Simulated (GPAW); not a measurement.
# Energy-loss spectra of BaTiO3 at finite momentum

What would EELS show for BaTiO3 at finite q?

Calculated with GPAW 26.7.0; DFT, LDA, plane-wave PAW (GPAW data sets), scalar-relativistic, RPA, finite momentum transfer.

## 1. Starting point

It takes space group Pm-3m (No. 221, cubic). The conventional cell has a = 4.006 Å, b = 4.006 Å, c = 4.006 Å, α = 90.00°, β = 90.00°, γ = 90.00°. Ba has 12 O at 2.83 Å nearest. Nearest to Ti lie 6 O at 2.00 Å. Nearest to O lie 2 Ti at 2.00 Å and 4 Ba at 2.83 Å. Farther neighbours and most contacts between anions are not listed.

## 2. Ground state

The self-consistent density comes first; it also tells whether there is a gap, which decides the occupations and the need for a Drude term.

This step: DFT, LDA, plane-wave PAW (GPAW data sets), scalar-relativistic, ground state (GPAW 26.7.0).

gs.py

```python
from ase import Atoms
from ase.dft.bandgap import bandgap
from gpaw import GPAW, PW, FermiDirac

atoms = Atoms(['Ba', 'Ti', 'O', 'O', 'O'],
              cell=[[4.006000000000, 0.000000000000, 0.000000000000],
                    [0.000000000000, 4.006000000000, 0.000000000000],
                    [0.000000000000, 0.000000000000, 4.006000000000]],
              scaled_positions=[[0.500000000000, 0.500000000000, 0.500000000000],
                                [0.000000000000, 0.000000000000, 0.000000000000],
                                [0.000000000000, 0.000000000000, 0.500000000000],
                                [0.000000000000, 0.500000000000, 0.000000000000],
                                [0.500000000000, 0.000000000000, 0.000000000000]],
              pbc=[True, True, True])
atoms.calc = GPAW(mode=PW(500), xc='LDA', kpts={'size': (6, 6, 6), 'gamma': True},
                  occupations=FermiDirac(0.05), maxiter=150, txt='gs.txt')
print('energy (eV)', atoms.get_potential_energy())
print('Fermi level (eV)', atoms.calc.get_fermi_level())
print('valence electrons', atoms.calc.get_number_of_electrons())
print('gap (eV)', bandgap(atoms.calc, output=None)[0])
print('direct gap (eV)', bandgap(atoms.calc, direct=True, output=None)[0])
atoms.calc.write('gs.gpw')
```

Run with:

```bash
OMP_NUM_THREADS=1 python gs.py
```

Numbers of over 12 decimals in the logs are rounded to 6 here.

The program printed:

```text
__  _  _
 | _ |_)|_||  |
 |__||  | ||/\| - 26.7.0

Versions:
  Python: 3.12.14
  ASE:    3.29.0
  Numpy:  2.5.5
  Scipy:  1.18.1
  Libxc:  7.0.0

Input parameters:
  mode=PW(ecut=500.0),
  kpts=MonkhorstPack(size=(6, 6, 6), gamma=True),
  maxiter=150,
  occupations=Occupations(name='fermi-dirac', width=0.05, fixmagmom=False),
  xc=XC(name='LDA')

Diagonalizing LCAO Hamiltonian
Converting LCAO to pw mode
   .---------.
[...]
|         26 |        12.200 |     0.000 |
|         27 |        14.435 |     0.000 |

Gap: 1.692 eV
Transition (v -> c):
  (s=0, k=19, n=19, [0.50, 0.50, 0.50]) -> (s=0, k=0, n=20, [0.00, 0.00, 0.00])
Direct/indirect transitions are different
Direct gap: 1.825 eV
Transition at: (s=0, k=0, n=19, [0.00, 0.00, 0.00])

--- standard output ---
energy (eV) -42.390566
Fermi level (eV) 8.129129
valence electrons 40.0
gap (eV) 1.692037
direct gap (eV) 1.825307
[key lines of the parts left out:]
Converged in 10 steps
Free energy:     -42.390566
dipole moment: (-35.473197, -35.473197, -35.473197)  # |e|*Ang
```

Run time: 31 s. Hardware: 1 thread of Arm Neoverse N1, shared host; peak memory 0.16 GiB.

This step gave:

```
energy                 : -42.39 eV
Fermi energy           : 8.129 eV
gap on the k-mesh      : 1.692 eV
direct gap on the mesh : 1.825 eV
electrons              : 40
```

There is a gap, 1.69 eV on this mesh (points off the mesh can give less).

## 3. Bands for the response

At the fixed density, many empty bands are solved on the mesh of the response, since the spectrum sums over them.

This step: DFT, LDA, plane-wave PAW (GPAW data sets), scalar-relativistic, bands at fixed density (GPAW 26.7.0).

nscf.py

```python
from ase.dft.bandgap import bandgap
from gpaw import GPAW, FermiDirac

calc = GPAW('gs.gpw').fixed_density(kpts={'size': (8, 8, 8), 'gamma': True}, nbands=49, convergence={'bands': 43},
                                    occupations=FermiDirac(0.001), txt='nscf.txt')
print('gap (eV)', bandgap(calc, output=None)[0])
print('direct gap (eV)', bandgap(calc, direct=True, output=None)[0])
print('top band over the Fermi level (eV)', min(calc.get_eigenvalues(kpt=k)[42] for k in range(len(calc.get_ibz_k_points()))) - calc.get_fermi_level())
calc.write('full.gpw', mode='all')
```

Run with:

```bash
OMP_NUM_THREADS=1 python nscf.py
```

The program printed:

```text
Diagonalizing LCAO Hamiltonian
Converting LCAO to pw mode
convergence criteria:
- Maximum integral of absolute [eigenst]ate change: 4e-08 eV^2 / valence electron
maximum number of iterations: 150

SCF iterations
|iter     |      energy | eigst |  dens |
|iter:   1||             | +3.01 |       |
|iter:   2||             | +1.82 |       |
|iter:   3||             | +0.83 |       |
[...]
|iter:   8||             | -5.34 |       |
|iter:   9||             | -6.45 |       |
|iter:  10||             | -7.44c|       |
SCF steps: 10
  __  _  _
 | _ |_)|_||  |
 |__||  | ||/\| - 26.7.0

Versions:
  Python: 3.12.14
  ASE:    3.29.0
  Numpy:  2.5.5
  Scipy:  1.18.1
  Libxc:  7.0.0

Input parameters:
  mode=PW(ecut=500.0),
  convergence={'bands': 43},
  gpts=array([21, 21, 21]),
  kpts=MonkhorstPack(size=(8, 8, 8), gamma=True),
  maxiter=150,
  nbands=49,
  occupations=Occupations(name='fermi-dirac', width=0.001, fixmagmom=False),
  parallel={},
  xc=XC(name='LDA')

--- standard output ---
gap (eV) 1.692037
direct gap (eV) 1.825307
top band over the Fermi level (eV) 19.931684
```

Wall time 83 s (1 thread); peak memory 0.22 GiB.

## 4. Loss at finite momentum

The inverse dielectric function at finite momentum is what electrons and inelastic X-rays measure.

This step: DFT, LDA, plane-wave PAW (GPAW data sets), scalar-relativistic, RPA, finite momentum transfer (GPAW 26.7.0).

eels.py

```python
import numpy as np
from gpaw.response.df import DielectricFunction

df = DielectricFunction('full.gpw', frequencies={'type': 'nonlinear', 'domega0': 0.03, 'omega2': 8},
                        ecut=80,
                        eta=0.15,
                        nbands=43,
                        txt='df.txt')
for i, q_c in enumerate([[0.1250000000, 0.0000000000, 0.0000000000], [0.3750000000, 0.0000000000, 0.0000000000], [0.5000000000, 0.0000000000, 0.0000000000], [0.7500000000, 0.0000000000, 0.0000000000], [1.0000000000, 0.0000000000, 0.0000000000]]):
    df.get_eels_spectrum(xc='RPA', q_c=np.array(q_c), filename=f'eels_{i}.csv')
```

Run with:

```bash
OMP_NUM_THREADS=1 python eels.py
```

The program printed:

```text
Using integrator: PointIntegrator
NonLinearFrequencyDescriptor(from 0.000 to 79.533 eV, 519 points)
Nonperiodic BCs:  [False False False]
Using integrator: PointIntegrator
NonLinearFrequencyDescriptor(from 0.000 to 79.533 eV, 519 points)
Nonperiodic BCs:  [False False False]

Calculating chi0 body with:
    Ground state adapter containing:
    Number of spins: 1
    Number of kpoints: 512
    Number of irreducible kpoints: 35
    Number of completely occupied states: 20
    Number of partially occupied states: 20

    Linear response parametrization:
    q_c: [0.125, 0.0, 0.0]
    Number of frequency points: 519
    Planewave cutoff: 80.0
    Number of bands: 43
    Number of planewaves: 102
    Broadening (eta): 0.15

Integrating chi0 body.

Symmetries of q_c:
    Direct symmetries (Uq -> q): 8
    Indirect symmetries (TUq -> q): 0
In total 8 allowed symmetries.

120 groups of equivalent kpoints. 76.5625% reduction.

Integral kind: spectral function
```

Run time: 1.8 min. Hardware: 1 thread; peak memory 0.56 GiB.

Numbers from this step:

```
centre of weight of the strongest loss peak in the window : 13.14 eV
```

The loss function −Im 1/ε(q,E) has structure finer than the step of the table below, so its rows give means over 1 eV, whole bins alone (the curve runs from 0 to 19.8 eV). Peaks (eV: height): q = 0.20 Å⁻¹ 13.2: 0.998; q = 0.59 Å⁻¹ 13.2: 0.838, 18.9: 0.472; q = 0.78 Å⁻¹ 13.0: 0.767, 16.1: 0.363, 18.9: 0.441; q = 1.18 Å⁻¹ 13.0: 0.538, 19.0: 0.327.

The momentum lies along (1.00, 0.00, 0.00); shown as far as the bands summed reach, 20 eV. Table of loss function −Im 1/ε(q,E) by energy loss; means over each step:

| energy loss (eV) | q = 0.20 Å⁻¹ | q = 0.59 Å⁻¹ | q = 0.78 Å⁻¹ | q = 1.18 Å⁻¹ |
| --- | --- | --- | --- | --- |
| 1 | 0.00220 | 0.00155 | 0.00132 | 9.5e-4 |
| 2 | 0.0122 | 0.00457 | 0.00357 | 0.00254 |
| 3 | 0.0446 | 0.0268 | 0.0201 | 0.0107 |
| 4 | 0.105 | 0.109 | 0.0927 | 0.0539 |
| 5 | 0.181 | 0.151 | 0.123 | 0.0826 |
| 6 | 0.139 | 0.111 | 0.114 | 0.0984 |
| 7 | 0.143 | 0.0747 | 0.0865 | 0.0940 |
| 8 | 0.160 | 0.0875 | 0.0809 | 0.114 |
| 9 | 0.216 | 0.139 | 0.105 | 0.121 |
| 10 | 0.257 | 0.215 | 0.166 | 0.128 |
| 11 | 0.341 | 0.315 | 0.280 | 0.157 |
| 12 | 0.519 | 0.457 | 0.399 | 0.265 |
| 13 | 0.886 | 0.797 | 0.706 | 0.500 |
| 14 | 0.630 | 0.562 | 0.537 | 0.403 |
| 15 | 0.459 | 0.390 | 0.315 | 0.224 |
| 16 | 0.421 | 0.409 | 0.339 | 0.194 |
| 17 | 0.382 | 0.291 | 0.274 | 0.198 |
| 18 | 0.404 | 0.359 | 0.313 | 0.255 |
| 19 | 0.420 | 0.431 | 0.403 | 0.313 |

## 5. Results

```yaml
centre_of_weight_of_the_strongest_loss_peak_in_the_window: 13.1 eV
```

In words: At q = 0.20 Å⁻¹ the loss function has distinct maxima near 5.3 eV, 13.1 eV, 15.0 eV and 18.7 eV. Loss at finite momentum: the centre of weight of the main loss peak, taken over the points above half height, moves from 13.1 eV at q = 0.20 Å⁻¹ to 13.2 eV at 0.78 Å⁻¹. Heights and fine structure depend on the k-mesh and the broadening typed. Spin-orbit coupling is left out although heavy atoms are present. The window ends at 20 eV, and stronger loss can lie above it. Excitons are missing, and the LDA gap shifts the onset of loss.

[Machine, clock and banner lines and Python warnings are left out of the logs.]

[Logs are printed without paths, hosts, clocks, repeated set-up lines and the standing remarks that a program may print on its own settings, such as how far it seeks lower states.]

[Hosts, paths, dates, database ids (printed as entryN), source tags and the programs' standing remarks are cut or masked in the printed files.]
